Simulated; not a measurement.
Computed results, one entry a study.

## The energy per atom of Ce (fcc)

The structure is cubic, space group Fm-3m (No. 225). The conventional cell has a = 4.578 Å, b = 4.578 Å, c = 4.578 Å, α = 90.00°, β = 90.00°, γ = 90.00°. Nearest to Ce lie 12 Ce at 3.24 Å.

```yaml
method: plane-wave PAW DFT, PBEsol; relaxation of a reference phase for chemical potentials; PAW set soft_1
program: unnamed code
settings: cutoff 420 eV, 13×13×13 k-mesh, smearing width 0.05 eV, PAW set soft 1, starting moments 1 μB
cost: 1 run, 9.4 s in all on 4 threads of Arm Neoverse V2, shared host (the runs of this entry)
notes: In doubt: a part-filled 4f shell, where there is one, can sit in one of many states, so energies may not be the lowest and differences between runs may mislead; derivatives with an open 4f shell can jump between states, which bears on forces and vibrations. The program’s warnings: seeded moment not kept. Open 4f shells are treated poorly by a semilocal functional without U.
volume_per_atom_start_and_end: 34.37 and 23.99 Å³
cell_vectors_at_the_end_lengths: 3.237, 3.237, 3.237 Å
total_moment_per_atom: 0.00 μB
```

The cell shrank by 30.2 % in volume. The energy per atom is on the program's own zero and has a meaning only in differences between runs alike.

[Logs are printed without paths, hosts, clocks, repeated set-up lines and the standing remarks that a program may print on its own settings, such as how far it seeks lower states.]

[Hosts, paths, dates, database ids (printed as entryN), source tags and the programs' standing remarks are cut or masked in the printed files.]
